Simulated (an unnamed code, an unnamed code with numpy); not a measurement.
# KF (Carobbiite): gap against V/V0, fitted and tested on a withheld row

System: KF (Carobbiite), 1 K and 1 F in the cell, space group Fm-3m. Cell as run: a = 3.833, b = 3.833, c = 3.833 Å, angles 60.0, 60.0, 60.0°, 2 atoms. From the study “KF (Carobbiite): band edges against volume”.

Method: DFT PBE, scalar-relativistic, plane waves, PAW (unnamed code). Settings shared by all rows: cutoff 420 eV, 8×8×8 k-mesh. A parabola through the 4 points from -1.5 to 2.1 GPa with the conduction minimum at Γ gives a gap of 5.96 eV and a slope of 175 meV/GPa at zero pressure. Semilocal functionals usually give gaps that are too small, and light masses that are too light along with them. Without spin–orbit coupling the valence top is threefold; the coupling would split off one band and change the heavy-hole masses.

The table, with one value held back:

| V/V0 | gap (eV) |
| --- | --- |
| 0.85 | 6.857 |
| 0.9 | ? |
| 0.94 | 6.282 |
| 0.97 | 6.116 |
| 1.03 | 5.816 |
| 1.06 | 5.680 |

What gap should the row at V/V0 = 0.9 hold? Fit a suitable law to the other rows.

**Law.** While the same band edges bound the gap, it moves smoothly with the deformation; a parabola in u = ln(V/0.97) holds the slope and its change. In symbols, E_g = c0 + c1 u + c2 u², with gap in eV.

**Fit.** Least squares on 5 rows gives c0 = 6.11593, c1 = -5.1924 and c2 = 3.17194.

| V/V0 | u | computed | fit | computed − fit |
| --- | --- | --- | --- | --- |
| 0.85 | -0.13206 | 6.857 | 6.8570 | 0.0000 |
| 0.94 | -0.031416 | 6.282 | 6.2822 | -0.0002 |
| 0.97 | 0 | 6.116 | 6.1159 | 0.0001 |
| 1.03 | 0.060018 | 5.816 | 5.8157 | 0.0003 |
| 1.06 | 0.088728 | 5.680 | 5.6802 | -0.0002 |

The slope at u = 0 is -5.19 eV per unit of ln V, the volume deformation potential of the gap.

**Prediction.** At V/V0 = 0.9, u = -0.074901, so the law predicts 6.5226 eV. The computed value is 6.523 eV, within one unit of its last digit of the prediction. The row lies between fitted rows, so this is an interpolation. The miss is of the size of the rounding of the printed values.

Measured cost of this study's runs, whether or not they are used above (unnamed code, PBE, KF, 2 atoms, cutoff 420 eV), all on 4 threads of Arm Neoverse V1, shared host:

| run | k-mesh | dense mesh | runs | wall time |
| --- | --- | --- | --- | --- |
| SCF | 6×6×6 | – | 1 | 0.35 s |
| cell relaxation | 8×8×8 | – | 2 | 1.3 to 2.6 s each |
| SCF | 8×8×8 | – | 6 | 0.39 to 0.55 s each |
| SCF, dense-mesh levels and bands, from a saved state | 8×8×8 | 16×16×16 | 6 | 1.1 to 1.4 s each |
| SCF and states at listed k-points, from a saved state | 8×8×8 | – | 6 | 1.1 to 1.3 s each |

[Hosts, paths, dates, database ids (printed as entryN), source tags and the programs' standing remarks are cut or masked in the printed files.]
